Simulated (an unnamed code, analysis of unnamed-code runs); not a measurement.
**The self-interstitial Zn_i (4-fold void) in Al2ZnS4 (Fd-3m) at charge +1**

Wanted: the geometry of Zn_i (4-fold void) at charge +1 in Al2ZnS4 (Fd-3m), and the states that it brings. We take a cell of 56 host atoms with 1 Zn put in.

Program: the unnamed code. Level of theory: plane-wave PAW DFT, PBEsol; relaxation and single points of a defect supercell at fixed charge in a uniform background. Results are calculated unless marked as measured.

### 1. Starting point

The cell holds 57 atoms: 16 Al, 9 Zn and 32 S. Cell: a = 9.974 Å, b = 9.974 Å, c = 9.974 Å, α = 90.0°, β = 90.0°, γ = 90.0°. It derives from Al2ZnS4 (space group Fd-3m). Nearest the centre at fractional (0.413, 0.125, 0.337): Zn57 at 0.00 Å, S25 at 2.22 Å, S47 at 2.22 Å, Zn17 at 2.23 Å, Zn23 at 2.23 Å, S33 at 2.64 Å, S30 at 2.64 Å, Al11 at 2.99 Å. The cell carries charge +1.

Screening for the image-charge correction: ε∞ = 6.54, ε0 = 11.03, from a response run on this crystal (DFPT, PBEsol) at that run's own cell.

The cell's shortest repeat is 10.0 Å.

The run is spin-polarised, with the moment locked to 1 μB.

### 2. Geometry, PBEsol

Each atom starts 0.05 Å or so off its site in a random direction: a symmetric start keeps its symmetry, and would miss off-centre moves and Jahn–Teller distortions. Forces are taken at the zone centre alone. The cell holds 1 electron fewer than the neutral one, with a uniform background that keeps it neutral on the whole. The electron count is odd, so at least one spin is unpaired; this run locks the moment at 1 μB.

Input file qp1_M1.relax_smeared/input.yaml:

```yaml
crystal:
  lattice:
    - [9.97351626, 0.0, 0.0]
    - [0.0, 9.97351626, 0.0]
    - [0.0, 0.0, 9.97351626]
  atoms:
    - { symbol: Al, position: [0.375, 0.375, 0.625] }
    - { symbol: Al, position: [0.375, 0.875, 0.125] }
    - { symbol: Al, position: [0.875, 0.375, 0.125] }
    - { symbol: Al, position: [0.875, 0.875, 0.625] }
    - { symbol: Al, position: [0.375, 0.125, 0.875] }
    - { symbol: Al, position: [0.375, 0.625, 0.375] }
    - { symbol: Al, position: [0.875, 0.125, 0.375] }
    - { symbol: Al, position: [0.875, 0.625, 0.875] }
    - { symbol: Al, position: [0.125, 0.125, 0.625] }
    - { symbol: Al, position: [0.125, 0.625, 0.125] }
    - { symbol: Al, position: [0.625, 0.125, 0.125] }
    - { symbol: Al, position: [0.625, 0.625, 0.625] }
    - { symbol: Al, position: [0.125, 0.375, 0.875] }
    - { symbol: Al, position: [0.125, 0.875, 0.375] }
    - { symbol: Al, position: [0.625, 0.375, 0.375] }
    - { symbol: Al, position: [0.625, 0.875, 0.875] }
    - { symbol: Zn, position: [0.25, 0.25, 0.25] }
    - { symbol: Zn, position: [0.25, 0.75, 0.75] }
    - { symbol: Zn, position: [0.75, 0.25, 0.75] }
    - { symbol: Zn, position: [0.75, 0.75, 0.25] }
    - { symbol: Zn, position: [0.0, 0.0, 0.0] }
    - { symbol: Zn, position: [0.0, 0.5, 0.5] }
    - { symbol: Zn, position: [0.5, 0.0, 0.5] }
    - { symbol: Zn, position: [0.5, 0.5, 0.0] }
    - { symbol: S, position: [0.38407402, 0.11592598, 0.11592598] }
    - { symbol: S, position: [0.38407402, 0.61592598, 0.61592598] }
    - { symbol: S, position: [0.88407402, 0.11592598, 0.61592598] }
    - { symbol: S, position: [0.88407402, 0.61592598, 0.11592598] }
    - { symbol: S, position: [0.36592598, 0.36592598, 0.86592598] }
    - { symbol: S, position: [0.36592598, 0.86592598, 0.36592598] }
    - { symbol: S, position: [0.86592598, 0.36592598, 0.36592598] }
    - { symbol: S, position: [0.86592598, 0.86592598, 0.86592598] }
    - { symbol: S, position: [0.38407402, 0.38407402, 0.38407402] }
    - { symbol: S, position: [0.38407402, 0.88407402, 0.88407402] }
    - { symbol: S, position: [0.88407402, 0.38407402, 0.88407402] }
    - { symbol: S, position: [0.88407402, 0.88407402, 0.38407402] }
    - { symbol: S, position: [0.36592598, 0.13407402, 0.63407402] }
    - { symbol: S, position: [0.36592598, 0.63407402, 0.13407402] }
    - { symbol: S, position: [0.86592598, 0.13407402, 0.13407402] }
    - { symbol: S, position: [0.86592598, 0.63407402, 0.63407402] }
    - { symbol: S, position: [0.13407402, 0.36592598, 0.63407402] }
    - { symbol: S, position: [0.13407402, 0.86592598, 0.13407402] }
    - { symbol: S, position: [0.63407402, 0.36592598, 0.13407402] }
    - { symbol: S, position: [0.63407402, 0.86592598, 0.63407402] }
    - { symbol: S, position: [0.13407402, 0.13407402, 0.86592598] }
    - { symbol: S, position: [0.13407402, 0.63407402, 0.36592598] }
    - { symbol: S, position: [0.63407402, 0.13407402, 0.36592598] }
    - { symbol: S, position: [0.63407402, 0.63407402, 0.86592598] }
    - { symbol: S, position: [0.11592598, 0.38407402, 0.11592598] }
    - { symbol: S, position: [0.11592598, 0.88407402, 0.61592598] }
    - { symbol: S, position: [0.61592598, 0.38407402, 0.61592598] }
    - { symbol: S, position: [0.61592598, 0.88407402, 0.11592598] }
    - { symbol: S, position: [0.11592598, 0.11592598, 0.38407402] }
    - { symbol: S, position: [0.11592598, 0.61592598, 0.88407402] }
    - { symbol: S, position: [0.61592598, 0.11592598, 0.88407402] }
    - { symbol: S, position: [0.61592598, 0.61592598, 0.38407402] }
    - { symbol: Zn, position: [0.413281, 0.125, 0.336719] }
  host:
    repeats: [1, 1, 1]
    atoms:
      - { symbol: Al, position: [0.375, 0.375, 0.625] }
      - { symbol: Al, position: [0.375, 0.875, 0.125] }
      # ... 54 more atoms of the perfect host
total_charge: 1
basis:
  ecutwfc: 420
  xc_grid: 2
hamiltonian:
  xc: pbesol
  pseudopotentials: { kind: paw, paw: { folder: soft_1 }, xc_functional: pbe }
kpoints:
  mp_grid: { grid: [1, 1, 1] }
magnetization:
  spin_polarized: true
  initial_magnetization: 1
  spin_locking: { lock_magnetization: hard }
scf:
  occupations: { method: fermi_dirac, width: 0.01 }
  max_iter: 80
output:
  forces: true
  charged_corrections:
    epsilon: 6.54
    static_epsilon: 11.03
    defect_position: [0.413281, 0.125, 0.336719]
relax:
  f_tol: 0.01
  max_steps: 80
  random_displacement: { amplitude: 0.05, seed: 3651 }
checkpoint:
  write: "../qp1_M1.relax_smeared.run"
  compress: false
  write_wavefunctions: true
  write_every: 100000
```

The run is started by

```bash
dft run input.yaml --threads 4 --pin off --max-ram 7536MiB --backend cpu --events-out ev --progress --plain --runs-dir out
```

Numbers of over 12 decimals in the logs are rounded to 6 here.

Log:

```text
[... repeated set-up lines and file paths are left out, and long positions are rounded to six places ...]
Engine: dft, aarch64-unknown-linux-gnu
Pseudopotentials: kind: paw
Pseudopotential: Al, paw, valence charge 3, recommended cutoff 420 eV (normal), soft_1/Al.paw
Pseudopotential: Zn, paw, valence charge 12, recommended cutoff 420 eV (normal), soft_1/Zn.paw
Pseudopotential: S, paw, valence charge 6, recommended cutoff 420 eV (normal), soft_1/S.paw
Functional definition: PBEsol
  exchange = pbesol_x
  correlation = pbesol_c
Crystal: 57 atoms, lattice volume = 992.076 Å³
Basis set: ecut = 420 eV, 19381 PW (Γ), exchange–correlation on 144×144×144 points (8 copies of the dense FFT grid, shifted against one another)
Bands: 231, of which v1, the nominal top of the filled ones, is band 174 counted from 1 (173 counted from 0)
Symmetry: 1 space group operations
k-points: 1
Non-local potential: Al, projectors of the file, l = 0: 2, l = 1: 2, l = 2: 1
Non-local potential: Zn, projectors of the file, l = 0: 2, l = 1: 2, l = 2: 3, l = 3: 1
Non-local potential: S, projectors of the file, l = 0: 2, l = 1: 2, l = 2: 1
PAW form: soft (Blöchl's): semilocal exchange-correlation on the pseudo side does not see the compensation charge
PAW frozen core: Al, regenerated for the run's functional, and the local potential with it (the file was generated under x = pbe(κ = 0.804, μ = 0.219515), c = pbe(β = 0.066725))
PAW frozen core: Zn, regenerated for the run's functional, and the local potential with it (the file was generated under x = pbe(κ = 0.804, μ = 0.219515), c = pbe(β = 0.066725))
PAW frozen core: S, regenerated for the run's functional, and the local potential with it (the file was generated under x = pbe(κ = 0.804, μ = 0.219515), c = pbe(β = 0.066725))
PAW one-centre angular grid: Al, 110 points (default); XC on 64 Gauss nodes
PAW one-centre angular grid: Zn, 590 points (default); XC on 64 Gauss nodes
PAW one-centre angular grid: S, 110 points (default); XC on 64 Gauss nodes
Initial density: superposition of atomic densities (chi_scale 0.1, normalization cell, long waves kept (reshape's long-wave potential 0.25 eV rms))
Starting moments: Σ|m| = 1 μB on 57 of 57 sites
Initial wavefunctions: pseudopotential atomic-orbital guess
Functional: x = pbesol(κ = 0.804, μ = 0.123457), c = pbesol(β = 0.046)
SCF iter   1: F=—  HF=-66307.100871 eV  |F-HF|=—  |Δ(HF+E_count)|=         —  Δρ=2.85e-2 (↑2.78e-2 ↓2.85e-2)  dr2=2.48e1  dr2_m=2.67e-2  M=1.000 μB ∫|m|=1.007 μB  β_m=0.30  ethr=3.10e-3  ⟨swp⟩=10.0  Hψ=2906  notcnv=0  defer=34
preconditioner: auto → Resta (q_TF=auto, 2.290 Å⁻¹)  ε∞=4.8  [insulator: Δε(μ)=1.126 eV  Ē_g=11.316 eV  σ=0.010 eV  W_gap=1.00  n_scr=202 (ndim 8)  ℏωp=22.0 eV  f_vac=0.000  D(μ)=0.00/eV (n_scr^D=0)  ε∞_Penn≈4.8]
spin=Collinear: Resta preconditioning applied to the charge; magnetization (m = ρ↑ − ρ↓) channel mixes plain (no charge-response kernel on spin).
SCF iter   2: F=—  HF=-66302.208138 eV  |F-HF|=—  |Δ(HF+E_count)|=    4.89e0  Δρ=1.59e-2 (↑1.54e-2 ↓1.59e-2)  dr2=8.95e0  dr2_m=1.20e-2  M=1.000 μB ∫|m|=1.013 μB  β_m=0.47  ethr=3.10e-3  ⟨swp⟩=2.5  Hψ=825  notcnv=0  defer=106
SCF iter   3: F=—  HF=-66299.669187 eV  |F-HF|=—  |Δ(HF+E_count)|=    2.54e0  Δρ=5.85e-3 (↑5.70e-3 ↓5.85e-3)  dr2=1.12e0  dr2_m=1.24e-3  M=1.000 μB ∫|m|=1.056 μB  β_m=0.53  ethr=2.58e-3  ⟨swp⟩=2.5  Hψ=683  notcnv=0  defer=106
SCF iter   4: F=—  HF=-66299.510829 eV  |F-HF|=—  |Δ(HF+E_count)|=   1.58e-1  Δρ=2.61e-3 (↑2.61e-3 ↓2.45e-3)  dr2=1.51e-1  dr2_m=2.89e-4  M=1.000 μB ∫|m|=1.080 μB  β_m=0.76  ethr=3.24e-4  ⟨swp⟩=2.5  Hψ=737  notcnv=0  defer=106
SCF iter   5: F=—  HF=-66299.532232 eV  |F-HF|=—  |Δ(HF+E_count)|=   2.14e-2  Δρ=5.71e-4 (↑5.71e-4 ↓5.40e-4)  dr2=8.39e-3  dr2_m=2.24e-5  M=1.000 μB ∫|m|=1.093 μB  β_m=0.73  ethr=4.36e-5  ⟨swp⟩=3.0  Hψ=742  notcnv=0  defer=106
SCF iter   6: F=—  HF=-66299.533126 eV  |F-HF|=—  |Δ(HF+E_count)|=   8.93e-4  Δρ=3.52e-4 (↑3.52e-4 ↓3.21e-4)  dr2=2.70e-3  dr2_m=6.80e-6  M=1.000 μB ∫|m|=1.095 μB  β_m=0.64  ethr=2.42e-6  ⟨swp⟩=2.5  Hψ=737  notcnv=0  defer=106
SCF iter   7: F=—  HF=-66299.532826 eV  |F-HF|=—  |Δ(HF+E_count)|=   2.99e-4  Δρ=1.48e-4 (↑1.48e-4 ↓1.38e-4)  dr2=6.86e-4  dr2_m=2.67e-6  M=1.000 μB ∫|m|=1.095 μB  β_m=0.80  ethr=7.78e-7  ⟨swp⟩=2.0  Hψ=648  notcnv=0  defer=106
SCF iter   8: F=—  HF=-66299.533916 eV  |F-HF|=—  |Δ(HF+E_count)|=   1.09e-3  Δρ=2.77e-5 (↑2.77e-5 ↓2.65e-5)  dr2=5.55e-5  dr2_m=1.03e-7  M=1.000 μB ∫|m|=1.095 μB  β_m=0.84  ethr=1.98e-7  ⟨swp⟩=2.0  Hψ=618  notcnv=0  defer=106
SCF iter   9: F=—  HF=-66299.533958 eV  |F-HF|=—  |Δ(HF+E_count)|=   4.21e-5  Δρ=2.18e-5 (↑2.18e-5 ↓1.87e-5)  dr2=9.11e-6  dr2_m=4.23e-8  M=1.000 μB ∫|m|=1.095 μB  β_m=0.91  ethr=1.60e-8  ⟨swp⟩=2.0  Hψ=639  notcnv=0  defer=106
SCF iter  10: F=—  HF=-66299.533964 eV  |F-HF|=—  |Δ(HF+E_count)|=   5.42e-6  Δρ=1.81e-5 (↑1.78e-5 ↓1.81e-5)  dr2=6.64e-6  dr2_m=1.89e-9  M=1.000 μB ∫|m|=1.095 μB  β_m=0.67  ethr=7.20e-10  ⟨swp⟩=5.0  Hψ=1627  notcnv=0
SCF iter  11: F=-66299.533961 eV  HF=-66299.533961 eV  |F-HF|=7.90e-8  |Δ(HF+E_count)|=   2.99e-6  Δρ=1.64e-6 (↑1.62e-6 ↓1.64e-6)  dr2=9.52e-8  dr2_m=2.34e-10  M=1.000 μB ∫|m|=1.095 μB  ethr=7.20e-10  ⟨swp⟩=3.0  Hψ=1467  notcnv=0
SCF 1 converged in 11 iterations: F = -66299.533961 eV  dr2 = 9.52e-8
  greatest PAW one-centre occupation: 0.986 electrons in one spin orbital (limit 2), on the Zn atom at site 56 (counted from 0), in its partial waves of l = 2
relax step   1: F+E_penalty+E_count = -66299.53396070 eV  Δ(F+E_penalty+E_count) = +0.000e0 eV  max|allowed force component| = 1.564e0 eV/Å  Δτ_max = 0.0000 Å  (11 SCF iters, dr2 threshold 2.50e-6 eV, accepted)
[... the SCF cycles and remarks between the steps are left out from here to the last step ...]
relax step   2: F+E_penalty+E_count = -66300.60296335 eV  Δ(F+E_penalty+E_count) = -1.069e0 eV  max|allowed force component| = 8.052e-1 eV/Å  Δτ_max = 0.1017 Å  (6 SCF iters, dr2 threshold 1.00e-4 eV, accepted)
relax step   3: F+E_penalty+E_count = -66300.98368286 eV  Δ(F+E_penalty+E_count) = -3.807e-1 eV  max|allowed force component| = 1.385e-1 eV/Å  Δτ_max = 0.2000 Å  (6 SCF iters, dr2 threshold 4.05e-5 eV, accepted)
relax step   4: F+E_penalty+E_count = -66301.03581154 eV  Δ(F+E_penalty+E_count) = -5.213e-2 eV  max|allowed force component| = 6.457e-2 eV/Å  Δτ_max = 0.2000 Å  (8 SCF iters, dr2 threshold 1.20e-6 eV, accepted)
relax step   5: F+E_penalty+E_count = -66301.03932414 eV  Δ(F+E_penalty+E_count) = -3.513e-3 eV  max|allowed force component| = 1.169e-2 eV/Å  Δτ_max = 0.0634 Å  (8 SCF iters, dr2 threshold 2.61e-7 eV, accepted)
SCF iter   1: F=—  HF=-66301.039235 eV  |F-HF|=—  |Δ(HF+E_count)|=         —  Δρ=2.18e-4 (↑1.76e-4 ↓2.18e-4)  dr2=8.86e-4  dr2_m=7.12e-6  M=1.000 μB ∫|m|=1.090 μB  β_m=0.30  ethr=2.41e-6  ⟨swp⟩=7.0  Hψ=1628  notcnv=0  defer=91
SCF iter   2: F=—  HF=-66301.039028 eV  |F-HF|=—  |Δ(HF+E_count)|=   2.07e-4  Δρ=1.55e-4 (↑1.25e-4 ↓1.55e-4)  dr2=4.11e-4  dr2_m=3.70e-6  M=1.000 μB ∫|m|=1.090 μB  β_m=0.63  ethr=2.55e-7  ⟨swp⟩=2.0  Hψ=746  notcnv=0  defer=88
SCF iter   3: F=—  HF=-66301.038856 eV  |F-HF|=—  |Δ(HF+E_count)|=   1.73e-4  Δρ=1.55e-5 (↑1.50e-5 ↓1.55e-5)  dr2=5.77e-6  dr2_m=7.09e-8  M=1.000 μB ∫|m|=1.090 μB  β_m=0.67  ethr=1.18e-7  ⟨swp⟩=2.5  Hψ=678  notcnv=0  defer=88
SCF iter   4: F=—  HF=-66301.039474 eV  |F-HF|=—  |Δ(HF+E_count)|=   6.18e-4  Δρ=1.04e-5 (↑1.04e-5 ↓9.63e-6)  dr2=2.17e-6  dr2_m=1.58e-8  M=1.000 μB ∫|m|=1.090 μB  β_m=0.61  ethr=1.66e-9  ⟨swp⟩=3.0  Hψ=800  notcnv=0  defer=88
SCF iter   5: F=—  HF=-66301.039473 eV  |F-HF|=—  |Δ(HF+E_count)|=   6.25e-7  Δρ=1.67e-6 (↑1.67e-6 ↓1.55e-6)  dr2=1.05e-7  dr2_m=8.12e-10  M=1.000 μB ∫|m|=1.090 μB  β_m=0.69  ethr=6.25e-10  ⟨swp⟩=2.0  Hψ=629  notcnv=0  defer=88
SCF iter   6: F=-66301.039473 eV  HF=-66301.039473 eV  |F-HF|=1.60e-9  |Δ(HF+E_count)|=   8.99e-9  Δρ=5.55e-7 (↑5.55e-7 ↓4.85e-7)  dr2=1.47e-8  dr2_m=5.61e-11  M=1.000 μB ∫|m|=1.090 μB  ethr=2.88e-11  ⟨swp⟩=4.0  Hψ=1361  notcnv=0
SCF 6 converged in 6 iterations: F = -66301.039473 eV  dr2 = 1.47e-8
relax step   6: F+E_penalty+E_count = -66301.03947286 eV  Δ(F+E_penalty+E_count) = -1.487e-4 eV  max|allowed force component| = 1.282e-3 eV/Å  Δτ_max = 0.0160 Å  (6 SCF iters, accepted)
NSCF: frozen V_eff on 1 k-points
the band table was solved once a step of the walk had ended and its energy, with any forces and stress, was formed, with the checks that follow a solve (2268 applications of the Hamiltonian). They found nothing against the state; [...]
SCF converged after 6 iterations
Stability checked in part: among states of this total moment the steps that led to this state did not find it unstable. No probe was made; neither looks for a lower state of another moment (fixed_total_moment; see scf.lower_state_search)
Magnetization: 1.0000 μB (174.0000 up, 173.0000 down)
Absolute magnetization: 1.0977 μB (∫|ρ↑−ρ↓|, with the PAW one-centre terms)
Spin contamination: 0.0007 ħ² per cell (⟨S²⟩ above its minimum at these occupations)
Per-site moments (μB) at R_I (Å): [(0.00170733, 0.981216), (0.00171302, 0.981216), (0.00136901, 0.981580), [... 54 left out ...]
Free energy (F): -66301.039473 eV
Harris-Foulkes:  -66301.039473 eV  (|F-HF|=1.60e-9)
Internal energy: -66301.039473 eV  (E = F + TS)
E sigma→0 (E₀):  -66301.039473 eV
Fermi energy:    8.022053 (↑ 8.368858, ↓ 7.270204) eV
--- Per-component energies (eV) ---
  E_band       = 376.490861
  E_kinetic    = 5147.879004
  E_local      = -24867.563553  (includes V_loc(G=0)·N_el)
  E_nonlocal   = 8636.906314
  E_hartree    = 9603.988891
  E_xc         = -4143.936770
  E_vxc        = -3614.318727  (∫ρ·V_xc dr)
  E_paw        = -42994.469095  (= ΣΔE_a)
  E_vpaw       = -4134.389910  (= ΣTr[D̂ρ^β])
  E_aug_tail   = -0.002197  (compensation charges beyond the density's cutoff)
  E_ewald      = -17693.306875
  E_core_change = 9.464808  (= ΣΔE_core)
  E_smearing   = -0.000000  (= −TS)
  E_closure    = -0.000000  (closes the sum)
  E_deformation_potential = 13.617505  (in the stress; not in F)
  Σ components = -66301.039473   (vs F -66301.039473, Δ=0.00e0)
--- Forces (eV/Å), atoms counted from 1 ---
  atom   1  Al     0.00006319     0.00022905     0.00046408
  atom   2  Al     0.00012009    -0.00053488    -0.00036204
  [... 8 atoms left out ...]
  atom  11  Al     0.00054016    -0.00005977    -0.00044514
  [... 5 atoms left out ...]
  atom  17  Zn    -0.00016650     0.00051251    -0.00094321
  [... 5 atoms left out ...]
  atom  23  Zn     0.00089817    -0.00056300     0.00017578
  [... 1 atom left out ...]
  atom  25  S     -0.00035982     0.00048822     0.00128150
  [... 4 atoms left out ...]
  atom  30  S      0.00047742     0.00083763     0.00046350
  [... 2 atoms left out ...]
  atom  33  S     -0.00048178    -0.00105318    -0.00049152
  [... 3 atoms left out ...]
  atom  37  S      0.00054387    -0.00060596    -0.00087522
  [... 9 atoms left out ...]
  atom  47  S     -0.00114141    -0.00035728     0.00024809
  [... 5 atoms left out ...]
  atom  53  S      0.00081323     0.00069433    -0.00069020
  [... 3 atoms left out ...]
  atom  57  Zn    -0.00087299    -0.00005679     0.00085034
  max |Σ_I F_I| component: 1.06e-5 eV/Å
--- Charged-cell corrections in eV (Makov–Payne, q = +1.000 e, ε = 11.030) ---
  F (periodic)     = -66301.039473  (uncorrected; the corrections below are reported, never added to it)
  E_corr1          = +0.185696  (monopole, q²α_M/2εL)
  F Makov-Payne    = -66300.853777  (F + E_corr1; no measured alignment; for a localised charge, not one spread in a band: unchecked)
  no potential alignment in this run, which stands beside a crystal: run the host's input off dft write-host-input, and read the two finished runs by dft place-levels (neither reads a slab, a wire or a sheet, whose cell leaves a vacuum)
--- Band table (eV) ---
  k-point 0 ↑: bands = ["-7.5309", "-6.7532", "-6.7417", "-6.6994", [... 223 left out ...] "13.7520", "13.7520", "13.7592", "13.7592"]
  k-point 0 ↓: bands = ["-7.5155", "-6.7392", "-6.7345", "-6.6888", [... 223 left out ...] "13.7710", "13.7711", "13.7862", "13.7862"]
--- Relaxed structure (6 steps of the walk, 6 accepted, 0 SCFs on fresh bases) ---
  F+E_penalty+E_count = -66301.03947286 eV   max|allowed force component| = 1.282e-3 eV/Å
  atoms:
    - { symbol: Al, position: [0.376037, 0.377663, 0.626765] }
    - { symbol: Al, position: [0.376037, 0.871718, 0.120822] }
    [... 8 atoms left out ...]
    - { symbol: Al, position: [0.629026, 0.124683, 0.120829] }
    [... 5 atoms left out ...]
    - { symbol: Zn, position: [0.234203, 0.266428, 0.232158] }
    [... 5 atoms left out ...]
    - { symbol: Zn, position: [0.517698, -0.017065, 0.515653] }
    [... 1 atom left out ...]
    - { symbol: S, position: [0.382760, 0.117964, 0.117401] }
    [... 4 atoms left out ...]
    - { symbol: S, position: [0.369307, 0.868299, 0.367075] }
    [... 2 atoms left out ...]
    - { symbol: S, position: [0.382781, 0.381068, 0.380549] }
    [... 3 atoms left out ...]
    - { symbol: S, position: [0.369288, 0.131440, 0.630174] }
    [... 9 atoms left out ...]
    - { symbol: S, position: [0.632454, 0.131399, 0.367097] }
    [... 5 atoms left out ...]
    - { symbol: S, position: [0.119683, 0.117923, 0.380570] }
    [... 3 atoms left out ...]
    - { symbol: Zn, position: [0.376318, 0.124686, 0.373542] }
```

Wall time 70 s (4 threads of Arm Neoverse V1, shared host); peak memory 1.6 GiB; 4.5 min of CPU time.

Step by step:

```tsv
step	energy less that of the first step (eV)	largest force component (eV/Å)
1	0.0000	1.5637
2	-1.0690	0.8052
3	-1.4497	0.1385
4	-1.5019	0.0646
5	-1.5054	0.0117
6	-1.5055	0.0013
```

The atoms that moved most (Å, from the sites as typed, ahead of the random displacement, the mean shift of all atoms taken out):

```tsv
atom	dx	dy	dz	length
Zn57	-0.372	0.000	0.372	0.527
Zn23	0.173	-0.167	0.161	0.289
Zn17	-0.161	0.167	-0.173	0.289
S44	0.095	-0.088	0.082	0.153
S49	-0.082	0.088	-0.095	0.153
Al4	0.068	-0.021	0.015	0.072
Al13	-0.015	0.021	-0.068	0.072
Al12	0.028	-0.061	0.015	0.069
```

The largest force component ends at 0.0013 eV/Å, within the tolerance of 0.01 eV/Å. The energy fell by 1.51 eV, counted from the randomly displaced start.

Neighbours of Zn57 at the end:

```tsv
atom	distance (Å)
Zn17	2.449
Zn23	2.449
S47	2.556
S25	2.556
S33	2.559
S30	2.559
S37	2.561
S53	2.561
```

(Continued in part 2 of 2.)

[Logs are printed without paths, hosts, clocks, repeated set-up lines and the standing remarks that a program may print on its own settings, such as how far it seeks lower states.]

[Hosts, paths, dates, database ids (printed as entryN), source tags and the programs' standing remarks are cut or masked in the printed files.]

[A defect's name tells the site on which it was built; relaxed atoms can leave that site.]

[For some hosts the program warned that the k-mesh of the response run may be too coarse for force constants and the static dielectric constant; such warnings are not shown here.]
